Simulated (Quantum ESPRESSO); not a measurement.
**N K ELNES/XANES of HoN (Fm-3m) from DFT**

What does one-electron theory with a core hole give for the N K edge of HoN (Fm-3m)?

Calculated with Quantum ESPRESSO 7.5; X-ray absorption near-edge structure, plane-wave PAW PBEsol, one-electron final states by a Lanczos continued fraction, without spin-orbit coupling.

**1. Starting point**

The structure is cubic, space group Fm-3m (No. 225). Conventional cell: a = 4.870 Å, b = 4.870 Å, c = 4.870 Å, α = 90.00°, β = 90.00°, γ = 90.00°. Nearest to Ho lie 6 N at 2.44 Å. Nearest to N lie 6 Ho at 2.44 Å. Farther neighbours and most contacts between anions are not listed.

**2. Ground state of the crystal**

The ground state comes first: it tells whether the system has a gap, which decides how the excited electron is treated.

The PAW data sets are made with ld1.x, with reconstruction data.

File scf.in:

```
&control
   calculation='scf', prefix='x', pseudo_dir='../pp', outdir='tmp', tprnfor=.true.
/
&system
   ibrav=0, nat=2, ntyp=2, nbnd=12
   ecutwfc=46, ecutrho=410
   occupations='smearing', smearing='mv', degauss=0.015
/
&electrons
   conv_thr=2.0e-08, electron_maxstep=120
   mixing_beta=0.5
/
ATOMIC_SPECIES
Ho 1.0 Ho.pbesol-spdn-kjpaw.UPF
N3 1.0 N.pbesol-n-kjpaw.UPF
CELL_PARAMETERS angstrom
  0.00000000 2.43500000 2.43500000
  2.43500000 0.00000000 2.43500000
  2.43500000 2.43500000 0.00000000
ATOMIC_POSITIONS crystal
Ho   0.00000000 0.00000000 0.00000000
N3   0.50000000 0.50000000 0.50000000
K_POINTS automatic
9 9 9 0 0 0
```

Command:

```console
$ OMP_NUM_THREADS=1 mpirun --oversubscribe --bind-to none -np 4 pw.x -nk 4 -in scf.in > scf.out
```

The log of the run:

```text
     [... banner and references ...]
using ibrav=0 with symmetry is DISCOURAGED, use correct ibrav instead

     G-vector sticks info
     --------------------

     Using Slab Decomposition

     bravais-lattice index     =            0
     lattice parameter (alat)  =       6.5075  a.u.
     unit-cell volume          =     194.8604 (a.u.)^3
     number of atoms/cell      =            2
     number of atomic types    =            2
     number of electrons       =        16.00
     number of Kohn-Sham states=           12
     kinetic-energy cutoff     =      46.0000  Ry
     charge density cutoff     =     410.0000  Ry
     scf convergence threshold =      2.0E-08
     mixing beta               =       0.5000
     number of iterations used =            8  plain     mixing
     Exchange-correlation= SLA  PW   PSX  PSC
                           (   1   4  10   8   0   0   0)

     celldm(1)=   6.507480  celldm(2)=   0.000000  celldm(3)=   0.000000
     celldm(4)=   0.000000  celldm(5)=   0.000000  celldm(6)=   0.000000

     crystal axes: (cart. coord. in units of alat)
               a(1) = (   0.000000   0.707107   0.707107 )
               a(2) = (   0.707107   0.000000   0.707107 )
               a(3) = (   0.707107   0.707107   0.000000 )

     reciprocal axes: (cart. coord. in units 2 pi/alat)
               b(1) = ( -0.707107  0.707107  0.707107 )
               b(2) = (  0.707107 -0.707107  0.707107 )
               b(3) = (  0.707107  0.707107 -0.707107 )

     PseudoPot. #1 for Ho:     Pseudo is Projector augmented-wave + core cor, Zval = 11.0

     ../pp/N.pbesol-n-kjpaw.UPF
     Pseudo is Projector augmented-wave + core cor, Zval =  5.0
     Shape of augmentation charge: PSQ
     Using radial grid of 1085 points,  4 beta functions with:
                l(1) =   0
                l(2) =   0
                l(3) =   1
                l(4) =   1
     Q(r) pseudized with 0 coefficients

     atomic species   valence    mass     pseudopotential
     Ho               11.00     1.00000     Ho( 1.00)
     N3                5.00     1.00000     N ( 1.00)

     48 Sym. Ops., with inversion, found

   Cartesian axes

     site n.     atom                  positions (alat units)
         1        Ho     tau(   1) = (   0.0000000   0.0000000   0.0000000  )
         2        N3     tau(   2) = (   0.7071068   0.7071068   0.7071068  )

     number of k points=    35  Marzari-Vanderbilt smearing, width (Ry)=  0.0150
                       cart. coord. in units 2pi/alat
        k(    1) = (   0.0000000   0.0000000   0.0000000), wk =   0.0027435
        k(    2) = (   0.0785674   0.0785674  -0.0785674), wk =   0.0219479
        k(    3) = (   0.1571348   0.1571348  -0.1571348), wk =   0.0219479
        k(    4) = (   0.2357023   0.2357023  -0.2357023), wk =   0.0219479
        k(    5) = (   0.3142697   0.3142697  -0.3142697), wk =   0.0219479
[...]
k(   33) = (  -0.0785674  -0.5499719   0.7071068), wk =   0.0658436
        k(   34) = (  -0.0000000  -0.4714045   0.6285394), wk =   0.0658436
        k(   35) = (  -0.0785674  -0.3928371   0.7071068), wk =   0.0658436

     Dense  grid:    27317 G-vectors     FFT dimensions: (  45,  45,  45)

     Smooth grid:     8099 G-vectors     FFT dimensions: (  30,  30,  30)

     Initial potential from superposition of free atoms

     starting charge      15.9812, renormalised to      16.0000
     Starting wfcs are   17 randomized atomic wfcs
     Checking if some PAW data can be deallocated...

     per-process dynamical memory:    30.9 Mb

     Self-consistent Calculation

     iteration #  1     ecut=    46.00 Ry     beta= 0.50
     Davidson diagonalization with overlap
     ethr =  1.00E-02,  avg # of iterations =  2.0

     total energy              =    -622.42420997 Ry
     estimated scf accuracy    <       0.67352824 Ry

     iteration #  2     ecut=    46.00 Ry     beta= 0.50
[...]
iteration #  7     ecut=    46.00 Ry     beta= 0.50
     Davidson diagonalization with overlap
     ethr =  4.76E-07,  avg # of iterations =  1.8

     WARNING: integrated charge=    16.00004571, expected=    16.00000000

     total energy              =    -622.69170046 Ry
     estimated scf accuracy    <       0.00001299 Ry

     iteration #  8     ecut=    46.00 Ry     beta= 0.50
     Davidson diagonalization with overlap
     ethr =  8.12E-08,  avg # of iterations =  2.9

     WARNING: integrated charge=    15.99998714, expected=    16.00000000

     total energy              =    -622.69170308 Ry
     estimated scf accuracy    <       0.00000027 Ry

     iteration #  9     ecut=    46.00 Ry     beta= 0.50
     Davidson diagonalization with overlap
     ethr =  1.69E-09,  avg # of iterations =  2.8

     WARNING: integrated charge=    15.99999639, expected=    16.00000000

     total energy              =    -622.69170315 Ry
     estimated scf accuracy    <       0.00000009 Ry

     iteration # 10     ecut=    46.00 Ry     beta= 0.50
     Davidson diagonalization with overlap
     ethr =  5.43E-10,  avg # of iterations =  1.7

     End of self-consistent calculation

          k = 0.0000 0.0000 0.0000 (   965 PWs)   bands (ev):

   -34.8694  -9.4091  -9.4091  -9.4091  -0.8238  12.2556  12.2556  12.2556
    15.5152  15.5152  15.5152  16.0060

          k = 0.0786 0.0786-0.0786 (  1001 PWs)   bands (ev):

   -34.8606  -9.5572  -9.4198  -9.4198  -0.5913  11.4242  11.8346  11.8346
    15.5664  15.8382  15.8382  16.8119

          k = 0.1571 0.1571-0.1571 (  1001 PWs)   bands (ev):

   -34.8380  -9.9060  -9.4463  -9.4463  -0.0123   9.9664  11.0339  11.0339
    15.8354  16.6941  16.6941  18.3222

          k = 0.2357 0.2357-0.2357 (  1026 PWs)   bands (ev):

   -34.8123 -10.2669  -9.4763  -9.4763   0.6493   8.6898  10.3519  10.3519
    16.6048  17.8913  17.8913  19.4721

          k = 0.3143 0.3143-0.3143 (  1026 PWs)   bands (ev):

   -34.7954 -10.4860  -9.4956  -9.4956   1.0997   7.9367   9.9801   9.9801
    17.8024  18.9484  18.9484  19.3346

          k = 0.1571 0.0000-0.0000 (  1006 PWs)   bands (ev):

[...]
k =-0.2357-0.3928 0.3928 (  1031 PWs)   bands (ev):

[...]
k =-0.1571-0.3143 0.3143 (  1030 PWs)   bands (ev):

[...]
k =-0.0786-0.2357 0.2357 (  1018 PWs)   bands (ev):

[...]
k =-0.0000-0.1571 0.1571 (  1005 PWs)   bands (ev):

[...]
k =-0.1571-0.4714 0.4714 (  1032 PWs)   bands (ev):

[...]
k = 0.3143 0.1571-0.0000 (  1022 PWs)   bands (ev):

[...]
k = 0.3928 0.2357-0.0786 (  1026 PWs)   bands (ev):

[...]
k = 0.4714 0.1571-0.0000 (  1032 PWs)   bands (ev):

[...]
k = 0.0000-0.3143 0.4714 (  1032 PWs)   bands (ev):

[...]
k =-0.0786-0.5500 0.7071 (  1037 PWs)   bands (ev):

   -34.7710 -10.2099  -9.7967  -9.7520   0.0089  10.4989  11.0525  11.1549
    13.7341  19.3229  19.9274  20.9668

          k =-0.0000-0.4714 0.6285 (  1022 PWs)   bands (ev):

   -34.7689 -10.1295  -9.9540  -9.7302   0.1956  10.1508  10.7075  10.9117
    14.7902  18.2155  20.3133  20.7046

          k =-0.0786-0.3928 0.7071 (  1032 PWs)   bands (ev):

   -34.7699 -10.0979  -9.9549  -9.7629   0.3127   9.8437  10.6549  10.7536
    15.8285  17.0679  20.1981  20.7941

     the Fermi energy is    12.1608 ev

!    total energy              =    -622.69170314 Ry
     total all-electron energy =    -25333.922125 Ry
     estimated scf accuracy    <       0.00000002 Ry
     smearing contrib. (-TS)   =       0.00033659 Ry
     internal energy E=F+TS    =    -622.69203974 Ry

     The total energy is F=E-TS. E is the sum of the following terms:
     one-electron contribution =      -3.63985208 Ry
     hartree contribution      =      11.94928866 Ry
     xc contribution           =     -63.59909337 Ry
     ewald contribution        =     -85.76153174 Ry
     one-center paw contrib.   =    -481.64085121 Ry

     convergence has been achieved in  10 iterations

     Forces acting on atoms (cartesian axes, Ry/au):

     atom    1 type  1   force =    -0.00000000    0.00000000   -0.00000000
     atom    2 type  2   force =    -0.00000000    0.00000000    0.00000000

     Total force =     0.000000     Total SCF correction =     0.000000

     XML data file, charge density, pseudopotentials, collected wavefunctions

=------------------------------------------------------------------------------=
   JOB DONE.
=------------------------------------------------------------------------------=
```

Wall time 3.5 s (4 MPI ranks of Intel Xeon 6975P-C (Granite Rapids), shared host); peak memory 0.08 GiB.

Absorbing atoms carry a label of their own (element plus a letter or digit), as the spectrum program needs them as separate species.

The mesh shows no gap, so the system is treated as a metal and the core electron is put at the Fermi level (neutral cell).

**3. Spectrum without a core hole, N atom 2**

This cheap baseline ignores the attraction of the hole: it shows the absorber's empty states as they are in the ground state.

The absorber has 6 Ho at 2.44 Å (octahedral, site symmetry m-3m).

File xspectra.in:

```
&input_xspectra
   calculation='xanes_dipole', edge='K'
   prefix='x', outdir='tmp', xiabs=2, xe0=12.1608
   xonly_plot=.false., x_save_file='xanes.sav'
   xniter=3000, xcheck_conv=20, xerror=0.005
   xcoordcrys=.false., xepsilon(1)=1, xepsilon(2)=0, xepsilon(3)=0
/
&plot
   xnepoint=413, xemin=-10, xemax=45, terminator=.true., cut_occ_states=.true.
   xgamma=0.4
/
&pseudos
   filecore='../N.wfc'
/
&cut_occ
   cut_desmooth=0.1, cut_stepl=0.05, cut_stepu=0.05, cut_ierror=1e-5
/
10 10 10 0 0 0
```

Command:

```console
$ OMP_NUM_THREADS=1 mpirun --oversubscribe --bind-to none -np 4 xspectra.x -nk 4 -in xspectra.in > xspectra.out
```

The log of the run:

```text
     [... banner and references ...]
Reading input_file

     calculation: xanes_dipole

     xepsilon  [cartesian coordinates]:   1.000000   0.000000   0.000000

     xonly_plot: FALSE
        => complete calculation: Lanczos + spectrum plot

     filecore (core-wavefunction file): ../N.wfc

     main plot parameters:
        cut_occ_states: TRUE
        gamma_mode:  constant
        -> using xgamma [eV]:  0.40
        xemin [eV]: -10.00
        xemax [eV]:  45.00
        xnepoint:  413
        xe0 [eV]:  12.160800 (energy zero read in input file)

[...]
Results of STEP 1 successfully written in x_save_file
     x_save_file name:
     ->  xanes.sav
     x_save_file version:  2

     ... End STEP 1 ...

     ... Begin STEP 2 ...

     The spectrum is calculated using the following parameters:
        xe0 [eV]:   12.1608
        the occupied states are elimintate from the spectrum
        xemin [eV]: -10.00
        xemax [eV]:  45.00
        xnepoint:  413
        constant broadening parameter [eV]:    0.400
        Core level energy [eV]:  -409.9
         (from electron binding energy of neutral atoms in X-ray data booklet)

     Cross-section successfully written in xanes.dat

     ... End STEP 2 ...

                                END JOB XSpectra
```

It took 15 s on 4 MPI ranks; peak memory 0.12 GiB; 59 s of CPU time.

The N K spectrum, N atom 2, no core hole (energy from the energy zero of the input (xe0, at the border of filled and empty states); intensity scaled to a mean of 1 over the first 20 eV; the points at xe0, where the cut of filled states can leave a spike, are interpolated):

| E (eV) | intensity |
| --- | --- |
| -2.0 | 0.03 |
| -1.5 | 0.04 |
| -1.0 | 0.05 |
| -0.5 | 0.07 |
| 0.0 | 0.10 |
| 0.5 | 0.14 |
| 1.0 | 0.23 |
| 1.5 | 0.32 |
| 2.0 | 0.43 |
| 2.5 | 0.55 |
| 3.0 | 0.62 |
| 3.5 | 0.82 |
| 4.0 | 0.87 |
| 4.5 | 0.97 |
| 5.0 | 1.16 |
| 5.5 | 1.42 |
| 6.0 | 1.62 |
| 6.5 | 2.02 |
| 7.0 | 1.68 |
| 7.5 | 1.45 |
| 8.0 | 1.32 |
| 8.5 | 1.22 |
| 9.0 | 1.15 |
| 9.5 | 1.29 |
| 10.0 | 1.62 |
| 10.5 | 2.19 |
| 11.0 | 2.64 |
| 11.5 | 2.03 |
| 12.0 | 1.77 |
| 12.5 | 1.85 |
| 13.0 | 1.37 |
| 13.5 | 0.97 |
| 14.0 | 0.68 |
| 14.5 | 0.68 |
| 15.0 | 0.67 |
| 15.5 | 0.69 |
| 16.0 | 0.68 |
| 16.5 | 0.81 |
| 17.0 | 0.69 |
| 17.5 | 0.35 |
| 18.0 | 0.23 |
| 18.5 | 0.19 |
| 19.0 | 0.19 |
| 19.5 | 0.25 |
| 20.0 | 0.38 |
| 20.5 | 0.57 |
| 21.0 | 0.61 |
| 21.5 | 0.42 |
| 22.0 | 0.45 |
| 22.5 | 0.64 |
| 23.0 | 1.02 |
| 23.5 | 0.98 |
| 24.0 | 1.02 |
| 24.5 | 1.17 |
| 25.0 | 1.49 |
| 25.5 | 2.31 |
| 26.0 | 2.58 |
| 26.5 | 1.49 |
| 27.0 | 0.86 |
| 27.5 | 0.75 |
| 28.0 | 0.68 |
| 28.5 | 0.61 |
| 29.0 | 0.58 |
| 29.5 | 0.58 |
| 30.0 | 0.59 |
| 30.5 | 0.65 |
| 31.0 | 0.59 |
| 31.5 | 0.44 |
| 32.0 | 0.40 |

Main maxima below 24 eV (height): 6.4 eV (2.05), 11.1 eV (2.65), 12.4 eV (1.89), 16.7 eV (0.86), 20.8 eV (0.62) and 23.1 eV (1.05). A K edge sees empty p states on the absorber.

**4. Another broadening**

The final state's lifetime shortens with energy, so measured features broaden above the edge; the saved Lanczos coefficients are redrawn with a width that grows.

File xspectra_plot.in:

```
&input_xspectra
   calculation='xanes_dipole', edge='K'
   prefix='x', outdir='tmp', xiabs=2, xe0=12.1608
   xonly_plot=.true., x_save_file='xanes.sav'
   xniter=3000, xcheck_conv=20, xerror=0.005
   xcoordcrys=.false., xepsilon(1)=1, xepsilon(2)=0, xepsilon(3)=0
/
&plot
   xnepoint=413, xemin=-10, xemax=45, terminator=.true., cut_occ_states=.true.
   gamma_mode='variable', gamma_energy(1)=4, gamma_energy(2)=25, gamma_value(1)=0.3, gamma_value(2)=2.5
/
&pseudos
   filecore='../N.wfc'
/
&cut_occ
   cut_desmooth=0.1, cut_stepl=0.05, cut_stepu=0.05, cut_ierror=1e-5
/
10 10 10 0 0 0
```

Command:

```console
$ OMP_NUM_THREADS=1 xspectra.x -in xspectra_plot.in > xspectra_plot.out
```

The log of the run:

```text
     [... banner and references ...]
Reading input_file
     -------------------------------------------------------------------------

     calculation: xanes_dipole

     xonly_plot: TRUE
        => only the spectrum plot

     main plot parameters:
        cut_occ_states: TRUE
        gamma_mode:  variable
        -> first, constant up to point ( 4.00, 0.30) [eV]
        -> then, linear up to point (25.00, 2.50) [eV]
        -> finally, constant up to xemax
        xemin [eV]: -10.00
        xemax [eV]:  45.00
        xnepoint:  413
[...]
xemin [eV]: -10.00
        xemax [eV]:  45.00
        xnepoint:  413
        energy-dependent broadening parameter:
         -> first, constant up to point ( 4.00, 0.30) [eV]
         -> then, linear up to point (25.00, 2.50) [eV]
         -> finally, constant up to xemax
        Core level energy [eV]:  -409.9
         (from electron binding energy of neutral atoms in X-ray data booklet)

     Cross-section successfully written in xanes.dat

     -------------------------------------------------------------------------
                                END JOB XSpectra
     -------------------------------------------------------------------------
[key lines of the parts left out:]
Fermi level [eV]:  12.4042
```

Run time: 6.4 s. Hardware: 1 MPI rank; peak memory 0.1 GiB.

With a Lorentzian half width 0.3 eV up to 4 eV, rising linearly to 2.5 eV at 25 eV, the maxima are 3.6 eV (0.88), 6.4 eV (1.83) and 11.0 eV (1.89).

**5. Reference energy of the supercell**

The photon energy needs a difference of total energies, so the cell and mesh of the coming hole run are first run without a hole.

File scf.in:

```
&control
   calculation='scf', prefix='x', pseudo_dir='../pp', outdir='tmp', tprnfor=.true.
/
&system
   ibrav=0, nat=12, ntyp=2, nbnd=59
   ecutwfc=46, ecutrho=410
   occupations='smearing', smearing='mv', degauss=0.015
/
&electrons
   conv_thr=1.2e-07, electron_maxstep=120
   mixing_beta=0.5
/
ATOMIC_SPECIES
Ho 1.0 Ho.pbesol-spdn-kjpaw.UPF
N 1.0 N.pbesol-n-kjpaw.UPF
CELL_PARAMETERS angstrom
  2.43500000 4.87000000 2.43500000
  4.87000000 -2.43500000 -2.43500000
  -2.43500000 4.87000000 -2.43500000
ATOMIC_POSITIONS crystal
Ho   0.00000000 0.00000000 0.00000000
Ho   0.50000000 0.33333333 0.16666667
Ho   0.00000000 0.66666667 0.33333333
Ho   0.00000000 0.33333333 0.66666667
Ho   0.50000000 0.66666667 0.83333333
Ho   0.50000000 0.00000000 0.50000000
N    0.75000000 0.00000000 0.75000000
N    0.25000000 0.33333333 0.91666667
N    0.75000000 0.66666667 0.08333333
N    0.75000000 0.33333333 0.41666667
N    0.25000000 0.66666667 0.58333333
N    0.25000000 0.00000000 0.25000000
K_POINTS automatic
5 5 5 0 0 0
```

Command:

```console
$ OMP_NUM_THREADS=1 mpirun --oversubscribe --bind-to none -np 4 pw.x -nk 4 -in scf.in > scf.out
```

The log of the run:

```text
     [... banner and references ...]
[banner, memory and clock lines left out]
Found identity + (  0.5000  0.3333  0.1667) symmetry
     This is a supercell, fractional translations are disabled
     using ibrav=0 with symmetry is DISCOURAGED, use correct ibrav instead

     G-vector sticks info

     bravais-lattice index     =            0
     lattice parameter (alat)  =      11.2713  a.u.
     unit-cell volume          =    1169.1621 (a.u.)^3
[...]
atom    3 type  1   force =     0.00000515   -0.00000000   -0.00000515
[...]
atom   11 type  2   force =     0.00000329   -0.00000196    0.00000098
     atom   12 type  2   force =     0.00000577   -0.00000226    0.00000577

     Total force =     0.000028     Total SCF correction =     0.000134
     SCF correction compared to forces is large: reduce conv_thr to get better values

     XML data file, charge density, pseudopotentials, collected wavefunctions
[key lines of the parts left out:]
!    total energy              =   -3736.14305644 Ry
the Fermi energy is    12.3293 ev
convergence has been achieved in  13 iterations
```

Elapsed: 61 s, on 4 MPI ranks; peak memory 0.33 GiB; 4 min of CPU time.

Reference energy: -2068113.323 eV with the cores included.

(Continued in part 2 of 3.)

[Banner, clock and machine lines of the logs are left out without a mark of their own.]

[Logs are printed without paths, hosts, clocks, repeated set-up lines and the standing remarks that a program may print on its own settings, such as how far it seeks lower states.]

[Hosts, paths, dates, database ids (printed as entryN), source tags and the programs' standing remarks are cut or masked in the printed files.]

[Lists of maxima count a maximum above −3 eV only where it reaches 4 % of the highest in the window and stands out from its surroundings by 2 % of it (1.5 % where it reaches 55 %); shoulders and weaker maxima are passed over, and of the rest the first, up to two pre-edge ones and the few strongest are named.]
